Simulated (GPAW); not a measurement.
# Near-edge structure at the Se K edge of Li2Se (Fm-3m)

Aim: the near-edge shape at the Se K edge of Li2Se (Fm-3m), and what the core hole does to it.

Program: GPAW 26.7.0. Level of theory: X-ray absorption from dipole matrix elements to empty bands, plane-wave PAW LDA. Results are calculated unless marked as measured.

## 1. Set-up

Symmetry: Fm-3m, No. 225, cubic system. Conventional cell: a = 6.005 Å, b = 6.005 Å, c = 6.005 Å, α = 90.00°, β = 90.00°, γ = 90.00°. Se has 8 Li at 2.60 Å nearest. Li has 4 Se at 2.60 Å nearest. Farther neighbours and most contacts between anions are not listed.

Structure file:

```
Se Li
1.0
     0.00000    3.00250    3.00250
     3.00250    0.00000    3.00250
     3.00250    3.00250    0.00000
Se Li
1 2
Cartesian
  0.0000 0.0000 0.0000
  4.5038 4.5038 4.5038
  1.5012 1.5012 1.5012
```

## 2. The field without a hole

The ground state comes first: it tells whether the system has a gap, which decides how the excited electron is treated.

Input file scf.py:

```python
import numpy as np
from ase import Atoms
from ase.parallel import parprint, paropen
from gpaw import GPAW, PW, FermiDirac, Mixer, MixerDif, setup_paths
from gpaw.test import gen
setup_paths.insert(0, '.')
gen('Se', name='nch1s', xcname='LDA', corehole=(1, 0, 0), write_xml=True)
from gpaw.mpi import world
world.barrier()

atoms = Atoms('SeLi2',
    cell=[[0, 3.0025, 3.0025],
     [3.0025, 0, 3.0025],
     [3.0025, 3.0025, 0]],
    scaled_positions=[[0, 0, 0],
     [0.75, 0.75, 0.75],
     [0.25, 0.25, 0.25]],
    pbc=True)
atoms.calc = calc = GPAW(legacy_gpaw=True, mode=PW(500), xc='LDA', setups={0: 'nch1s'},
    kpts={'size': (7, 7, 7), 'gamma': True}, occupations=FermiDirac(0.05),
    charge=0, mixer=Mixer(0.1, 5, 50), maxiter=150,
    convergence={'density': 0.0001}, txt='scf.txt')
energy = atoms.get_potential_energy() + calc.get_reference_energy()
ef = calc.get_fermi_level()
out = dict(energy=energy, fermi=ef, forces=atoms.get_forces().tolist())
parprint(f'all-electron energy {energy:.4f} eV, Fermi level {ef:.4f} eV')
ev = np.array([[calc.get_eigenvalues(k, s) for k in range(len(calc.get_ibz_k_points()))] for s in range(calc.get_number_of_spins())])
out['homo'], out['lumo'], out['counts'] = ev[ev < ef].max(), ev[ev > ef].min(), sorted(set((ev < ef).sum((0, 2)).tolist()))
out['filled'] = (ev[:, 0] < ef).sum(1).tolist()
import json
with paropen('out.json', 'w') as f:
    json.dump(out, f)
```

Launch:

```console
$ OMP_NUM_THREADS=1 mpirun -n 4 gpaw python scf.py
```

Numbers of over 12 decimals in the logs are rounded to 6 here.

The log of the run:

```text
Input parameters:
  convergence: {density: 0.0001}
  kpts: {gamma: True,
         size: (7, 7, 7)}
  maxiter: 150
  mixer: {backend: pulay,
          beta: 0.1,
          method: separate,
          nmaxold: 5,
          weight: 50}
  mode: {ecut: 500.0,
         name: pw}
  occupations: {fixmagmom: False,
                name: fermi-dirac,
                width: 0.05}
  setups: {0: nch1s}

Initialize ...

[... PAW data sets ...]

Reference energy: -66416.391226  # eV

Spin-paired calculation

[... convergence settings ...]
Symmetries present (total): 48
  [... symmetry matrices ...]

343 k-points: 7 x 7 x 7 Monkhorst-Pack grid
20 k-points in the irreducible part of the Brillouin zone
       k-points in crystal coordinates                weights
   0:     0.00000000    0.00000000    0.00000000          1/343
   1:     0.14285714    0.14285714    0.00000000          6/343
   2:     0.14285714    0.14285714    0.14285714          8/343
   3:     0.28571429    0.14285714    0.14285714         12/343
   4:     0.28571429    0.28571429    0.00000000          6/343
   5:     0.28571429    0.28571429    0.14285714         24/343
   6:     0.28571429    0.28571429    0.28571429          8/343
   7:     0.42857143   -0.28571429   -0.28571429         12/343
   8:     0.42857143    0.28571429   -0.42857143         48/343
   9:     0.42857143    0.28571429   -0.28571429         24/343
          ...
  19:     0.42857143    0.42857143    0.42857143          8/343

Wave functions: Plane wave expansion
  Cutoff energy: 500.000 eV
  Number of coefficients (min, max): 1362, 1392
  Pulay-stress correction: 0.000000 eV/Ang^3 (de/decut=0.000000)
  Using FFTW library
  Wavefunction extrapolation:
    Improved wavefunction reuse through dual PAW basis

Occupation numbers: Fermi-Dirac:
  width: 0.0500  # eV

Eigensolver
   Davidson(niter=2)

Densities:
  Coarse grid: 24*24*24 grid
  Fine grid: 48*48*48 grid
  Total Charge: 0.000000

Density mixing:
  Method: separate
  Backend: pulay
  Linear mixing parameter: 0.1
  old densities: 5
  Width of damping distribution: 1.1
  Damping of long wavelength oscillations: 50

[... Hamiltonian set-up ...]
Number of atoms: 3
Number of atomic orbitals: 12
Number of bands in calculation: 9
Number of valence electrons: 8
Bands to converge: occupied

... initialized

Initializing position-dependent things.

Density initialized from atomic densities
Creating initial wave functions:
  9 bands from LCAO basis set

                     Li

            Li

       Se

Atomic positions and initial magnetic moments

Positions:
   0 Se     0.000000    0.000000    0.000000    ( 0.0000,  0.0000,  0.0000)
   1 Li     4.503750    4.503750    4.503750    ( 0.0000,  0.0000,  0.0000)
   2 Li     1.501250    1.501250    1.501250    ( 0.0000,  0.0000,  0.0000)

Unit cell:
           periodic     x           y           z      points  spacing
  1. axis:    yes    0.000000    3.002500    3.002500    24     0.1445
  2. axis:    yes    3.002500    0.000000    3.002500    24     0.1445
  3. axis:    yes    3.002500    3.002500    0.000000    24     0.1445

  Lengths:   4.246176   4.246176   4.246176
  Angles:   60.000000  60.000000  60.000000

Effective grid spacing dv^(1/3) = 0.1576

iter:   1   -12.128054
iter:   2   -12.113964   -2.19  -1.00
iter:   3   -12.077728   -2.50  -1.05
iter:   4   -12.075556   -3.17  -1.51
iter:   5   -12.073878c  -3.27  -1.83
iter:   6   -12.073912c  -4.09  -2.91
iter:   7   -12.073939c  -4.43  -2.78
iter:   8   -12.073926c  -4.80  -3.08
iter:   9   -12.073926c  -5.31  -3.78
iter:  10   -12.073926c  -5.81  -3.77
iter:  11   -12.073927c  -6.14  -3.97
iter:  12   -12.073927c  -6.69  -3.98
iter:  13   -12.073927c  -7.06  -3.99
iter:  14   -12.073927c  -7.56c -4.49c

Converged after 14 iterations.

Dipole moment: (0.000000, 0.000000, -0.000000) |e|*Ang

Energy contributions relative to reference atoms: (reference = -66416.391226)

Kinetic:        +15.161492
Potential:      -14.904152
External:        +0.000000
XC:             -12.302011
Entropy (-ST):   -0.000000
Local:           -0.029256
SIC:             +0.000000
--------------------------
Free energy:    -12.073927
Extrapolated:   -12.073927

Showing only first 2 kpts
 Kpt  Band  Eigenvalues  Occupancy
  0     2      1.46927    2.00000
  0     3      1.46927    2.00000
  0     4      4.65232    0.00000
  0     5      6.94241    0.00000

  1     2      1.10495    2.00000
  1     3      1.10495    2.00000
  1     4      5.44264    0.00000
  1     5      7.06102    0.00000

Fermi level: 2.70953

Gap: 2.941 eV
Transition (v -> c):
  (s=0, k=0, n=3, [0.00, 0.00, 0.00]) -> (s=0, k=16, n=4, [0.43, 0.43, 0.00])
Direct/indirect transitions are different
Direct gap: 3.183 eV
Transition at: (s=0, k=0, n=3, [0.00, 0.00, 0.00])

Forces in eV/Ang:
  0 Se    0.00000    0.00000   -0.00000
  1 Li   -0.00000   -0.00000    0.00000
  2 Li   -0.00000   -0.00000    0.00000
Scalar-relativistic atomic LDA calculation for Se (Selenium, Z=34)
Core hole in 1s state (1s occupation: 2.0)
600 radial gridpoints.
|------------------------------------------------|
|------------------------------------------------|
[... the atom generator's iteration count ...]

Energy contributions:
-------------------------
Kinetic:    +2473.673807
XC:           -84.568572
Potential:  -4815.191637
-------------------------
Total:      -2426.086403

state      eigenvalue         ekin         rmax
-----------------------------------------------
1s^2.0 :  -458.454063   585.610500        0.029
2s^2.0 :   -58.944272   113.958427        0.165
2p^6.0 :   -51.926385   111.024402        0.132
3s^2.0 :    -7.811225    26.858720        0.503
3p^6.0 :    -5.612216    24.321149        0.500
3d^10.0:    -1.962010    19.216000        0.451
4s^2.0 :    -0.642093     3.714776        1.502
4p^4.0 :    -0.244602     2.288913        1.798
-----------------------------------------------
(units: Bohr and Hartree)

Generating PAW setup
Kinetic energy of the core from tauc = 2487.595922
Cutoffs:
rc(s)=1.600
rc(p)=1.900
rc(d)=1.600
rc(vbar)=1.440
rc(comp)=1.600
rc(nct)=1.900

Kinetic energy of the core states: 2457.088603
Charge: 0.0
Core electrons: 28.0
Valence electrons: 6.0
Pseudo-core charge: 1.089569
Shape function alpha=3.906
Pseudo-electron charge 7.390631
state    eigenvalue         norm
--------------------------------
4s(2) :    -0.642093     1.095786
*s    :     0.357907
4p(4) :    -0.244602     1.027373
*p    :     0.755398
*d    :     0.000000
--------------------------------

Diagonalizing with gridspacing h=0.050

state   all-electron     PAW
-------------------------------
4s:      -0.642093    -0.642657
4p:      -0.244602    -0.244988
*d:                    0.040490
*f:                    0.073581
-------------------------------
all-electron energy -66428.4652 eV, Fermi level 2.7095 eV
```

Elapsed: 4.2 s, on 4 MPI ranks of Arm Neoverse V2, shared host; peak memory 0.17 GiB; 15 s of CPU time.

The mesh shows a gap of 2.94 eV, so the hole is first treated in a charged cell, without the excited electron.

## 3. Spectrum without a core hole, Se atom 1

This cheap baseline ignores the attraction of the hole: it shows the absorber's empty states as they are in the ground state. The data set with a hole of occupation 0 only carries the core orbital.

The absorber has 8 Li at 2.60 Å (cubic, site symmetry m-3m).

Input file xas.py:

```python
import numpy as np
from ase import Atoms
from ase.parallel import parprint, paropen
from gpaw import GPAW, PW, FermiDirac, Mixer, MixerDif, setup_paths
from gpaw.test import gen
setup_paths.insert(0, '.')
gen('Se', name='nch1s', xcname='LDA', corehole=(1, 0, 0), write_xml=True)
from gpaw.mpi import world
world.barrier()

atoms = Atoms('SeLi2',
    cell=[[0, 3.0025, 3.0025],
     [3.0025, 0, 3.0025],
     [3.0025, 3.0025, 0]],
    scaled_positions=[[0, 0, 0],
     [0.75, 0.75, 0.75],
     [0.25, 0.25, 0.25]],
    pbc=True)
atoms.calc = calc = GPAW(legacy_gpaw=True, mode=PW(500), xc='LDA', setups={0: 'nch1s'},
    kpts={'size': (7, 7, 7), 'gamma': True}, occupations=FermiDirac(0.02),
    charge=0, mixer=Mixer(0.1, 5, 50), maxiter=150,
    convergence={'density': 0.0001}, txt='scf.txt')
energy = atoms.get_potential_energy() + calc.get_reference_energy()
ef = calc.get_fermi_level()
out = dict(energy=energy, fermi=ef, forces=atoms.get_forces().tolist())
parprint(f'all-electron energy {energy:.4f} eV, Fermi level {ef:.4f} eV')
ev = np.array([[calc.get_eigenvalues(k, s) for k in range(len(calc.get_ibz_k_points()))] for s in range(calc.get_number_of_spins())])
out['homo'], out['lumo'], out['counts'] = ev[ev < ef].max(), ev[ev > ef].min(), sorted(set((ev < ef).sum((0, 2)).tolist()))
out['filled'] = (ev[:, 0] < ef).sum(1).tolist()

from ase.units import Ha
from gpaw.xas import dipole_matrix_elements
nb = int(calc.get_number_of_electrons() / 2) + 36
top = nb
nscf = calc.fixed_density(kpts={'size': (4, 4, 4), 'gamma': True},
    convergence={'eigenstates': 1.0}, txt='nscf.txt')
nscf.diagonalize_full_hamiltonian(nbands=nb)
cell = atoms.cell.array
ops = [cell.T @ U.T @ np.linalg.inv(cell.T) for U in nscf.wfs.kd.symmetry.op_scc]
filled = [4]  # bands filled in the ground state, by spin
E = np.arange(-25, 34, 0.1)
fwhm = np.interp(E, [4, 25], [2.33, 3.5])
Y, X, zero, highest = 0, 0, 1e9, 1e9
for spin in range(nscf.get_number_of_spins()):
    wfs = nscf.wfs
    A = dipole_matrix_elements(wfs.setups[0])
    eps = np.zeros((wfs.kd.nibzkpts, nb))
    d = np.zeros((3, A.shape[1], wfs.kd.nibzkpts, nb), complex)
    for kpt in wfs.kpt_u:
        if kpt.s == spin and 0 in kpt.P_ani:
            eps[kpt.k] = kpt.eps_n * Ha
            d[:, :, kpt.k] = (kpt.weight * wfs.nspins / 2) ** 0.5 * np.inner(A, kpt.P_ani[0])
    world.sum(eps)
    world.sum(d)
    T = np.einsum('amkn,bmkn->abkn', d, d.conj()).real
    T = sum(np.einsum('ai,ijkn,bj->abkn', R, T, R) for R in ops) / len(ops)
    empty = np.ones_like(eps, bool) & (np.arange(nb) >= filled[spin])
    zero, highest = min(zero, eps[empty].min()), min(highest, eps[:, top - 1].min())
    lines = [(eps, T, empty)] if spin == 0 else lines + [(eps, T, empty)]
for eps, T, empty in lines:
    f = np.einsum('aakn->akn', T).reshape(3, -1)
    x = eps.ravel() - zero
    w = np.interp(x, E, fwhm) / 2.35482
    g = np.exp(-0.5 * ((E[:, None] - x) / w) ** 2) / (w * (2 * np.pi) ** 0.5)
    Y = Y + (f * empty.ravel()) @ g.T
    X = X + (f * ~empty.ravel()) @ g.T
out.update(E=E.round(2).tolist(), xas=Y.tolist(), xes=X.tolist(), zero=zero, valid=highest - zero, nk=len(eps), nb=nb)
for i in range(0, len(E), 10):
    parprint(f'{E[i]:7.2f}', *(f'{v:10.3e}' for v in Y[:, i]))
import json
with paropen('out.json', 'w') as f:
    json.dump(out, f)
```

Launch:

```console
$ OMP_NUM_THREADS=1 mpirun -n 4 gpaw python xas.py
```

The log of the run:

```text
Input parameters:
  convergence: {density: 0.0001}
  kpts: {gamma: True,
         size: (7, 7, 7)}
  maxiter: 150
  mixer: {backend: pulay,
          beta: 0.1,
          method: separate,
          nmaxold: 5,
          weight: 50}
  mode: {ecut: 500.0,
         name: pw}
  occupations: {fixmagmom: False,
                name: fermi-dirac,
                width: 0.02}
  setups: {0: nch1s}

Initialize ...

[...]
*p    :     0.755398
*d    :     0.000000
--------------------------------

Diagonalizing with gridspacing h=0.050

state   all-electron     PAW
-------------------------------
4s:      -0.642093    -0.642657
4p:      -0.244602    -0.244988
*d:                    0.040490
*f:                    0.073581
-------------------------------
all-electron energy -66428.4652 eV, Fermi level 2.7095 eV
[...]
32.00  1.425e-07  1.425e-07  1.425e-07
  33.00  1.219e-07  1.219e-07  1.219e-07
[key lines of the parts left out:]
Converged after 14 iterations.
Dipole moment: (-0.000000, 0.000000, -0.000000) |e|*Ang
Free energy:    -12.073927
Fermi level: 2.70953
```

Elapsed: 15 s, on 4 MPI ranks; peak memory 0.39 GiB; 59 s of CPU time.

The Se K spectrum, Se atom 1, no core hole (energy from the lowest empty level; intensity scaled to a mean of 1 over the first 20 eV):

```tsv
E (eV)	intensity
-2.0	0.00
-1.0	0.01
0.0	0.08
1.0	0.26
2.0	0.50
3.0	0.90
4.0	1.50
5.0	1.53
6.0	1.20
7.0	1.52
8.0	1.79
9.0	1.35
10.0	0.91
11.0	0.84
12.0	0.94
13.0	1.09
14.0	1.17
15.0	1.04
16.0	0.82
17.0	0.76
18.0	0.73
19.0	0.65
20.0	0.64
21.0	0.76
22.0	0.93
23.0	1.01
24.0	0.91
25.0	0.69
26.0	0.51
27.0	0.43
28.0	0.47
29.0	0.68
30.0	1.02
31.0	1.31
```

Main maxima below 30 eV (height): 4.6 eV (1.62), 7.8 eV (1.80), 14.0 eV (1.17) and 23.0 eV (1.01). A K edge sees empty p states on the absorber.

The same matrix elements for filled bands give the Se K emission of Se atom 1 (ground-state approximation; energy from the lowest empty level, largest value 1):

```tsv
E (eV)	emission
-24.00	0.00
-23.25	0.00
-22.50	0.00
-21.75	0.00
-21.00	0.00
-20.25	0.00
-19.50	0.00
-18.75	0.00
-18.00	0.00
-17.25	0.00
-16.50	0.00
-15.75	0.00
-15.00	0.00
-14.25	0.00
-13.50	0.00
-12.75	0.00
-12.00	0.00
-11.25	0.00
-10.50	0.00
-9.75	0.00
-9.00	0.00
-8.25	0.00
-7.50	0.02
-6.75	0.11
-6.00	0.32
-5.25	0.65
-4.50	0.94
-3.75	0.97
-3.00	0.69
-2.25	0.33
-1.50	0.10
-0.75	0.02
0.00	0.00
0.75	0.00
1.50	0.00
2.25	0.00
3.00	0.00
```

Emission maxima: -4.0 eV (1.00).

## 4. Reference energy of the supercell

The photon energy needs a difference of total energies, so the cell and mesh of the coming hole run are first run without a hole.

Changes to scf.py since step 2:

```diff
@@ -10,12 +10,27 @@
 
-atoms = Atoms('SeLi2',
-    cell=[[0, 3.0025, 3.0025],
-     [3.0025, 0, 3.0025],
-     [3.0025, 3.0025, 0]],
+atoms = Atoms('Se6Li12',
+    cell=[[3.0025, 6.005, 3.0025],
+     [6.005, -3.0025, -3.0025],
+     [3.0025, 3.0025, -6.005]],
     scaled_positions=[[0, 0, 0],
-     [0.75, 0.75, 0.75],
-     [0.25, 0.25, 0.25]],
+     [0.5, 0.16666667, 0.16666667],
+     [0, 0.33333333, 0.33333333],
+     [0.5, 0.5, 0.5],
+     [0, 0.66666667, 0.66666667],
+     [0.5, 0.83333333, 0.83333333],
+     [0.125, 0.375, 0.625],
+     [0.625, 0.54166667, 0.79166667],
+     [0.125, 0.70833333, 0.95833333],
+     [0.625, 0.875, 0.125],
+     [0.125, 0.04166667, 0.29166667],
+     [0.625, 0.20833333, 0.45833333],
+     [0.375, 0.125, 0.875],
+     [0.875, 0.29166667, 0.04166667],
+     [0.375, 0.45833333, 0.20833333],
+     [0.875, 0.625, 0.375],
+     [0.375, 0.79166667, 0.54166667],
+     [0.875, 0.95833333, 0.70833333]],
     pbc=True)
 atoms.calc = calc = GPAW(legacy_gpaw=True, mode=PW(500), xc='LDA', setups={0: 'nch1s'},
-    kpts={'size': (7, 7, 7), 'gamma': True}, occupations=FermiDirac(0.05),
+    kpts={'size': (2, 2, 2), 'gamma': True}, occupations=FermiDirac(0.02),
     charge=0, mixer=Mixer(0.1, 5, 50), maxiter=150,
```

Launch:

```console
$ OMP_NUM_THREADS=1 mpirun -n 4 gpaw python scf.py
```

The log of the run:

```text
Input parameters:
  convergence: {density: 0.0001}
  kpts: {gamma: True,
         size: (2, 2, 2)}
  maxiter: 150
  mixer: {backend: pulay,
          beta: 0.1,
          method: separate,
          nmaxold: 5,
          weight: 50}
  mode: {ecut: 500.0,
         name: pw}
  occupations: {fixmagmom: False,
                name: fermi-dirac,
                width: 0.02}
  setups: {0: nch1s}

Initialize ...

[...]
4s(2) :    -0.642093     1.095786
*s    :     0.357907
4p(4) :    -0.244602     1.027373
*p    :     0.755398
*d    :     0.000000
--------------------------------

Diagonalizing with gridspacing h=0.050

state   all-electron     PAW
-------------------------------
4s:      -0.642093    -0.642657
4p:      -0.244602    -0.244988
*d:                    0.040490
*f:                    0.073581
-------------------------------
all-electron energy -398570.7458 eV, Fermi level 2.6439 eV
[key lines of the parts left out:]
Converged after 16 iterations.
Dipole moment: (0.000000, -0.000000, -0.000000) |e|*Ang
Free energy:    -72.398415
Fermi level: 2.64395
```

Wall time 13 s (4 MPI ranks); peak memory 0.27 GiB.

Reference energy: -398570.746 eV with the cores included.

[end of part 1 of 3]

[Banner, clock and machine lines of the logs are left out without a mark of their own.]

[Logs are printed without paths, hosts, clocks, repeated set-up lines and the standing remarks that a program may print on its own settings, such as how far it seeks lower states.]

[Hosts, paths, dates, database ids (printed as entryN), source tags and the programs' standing remarks are cut or masked in the printed files.]

[Lists of maxima count a maximum above −3 eV only where it reaches 4 % of the highest in the window and stands out from its surroundings by 2 % of it (1.5 % where it reaches 55 %); shoulders and weaker maxima are passed over, and of the rest the first, up to two pre-edge ones and the few strongest are named.]
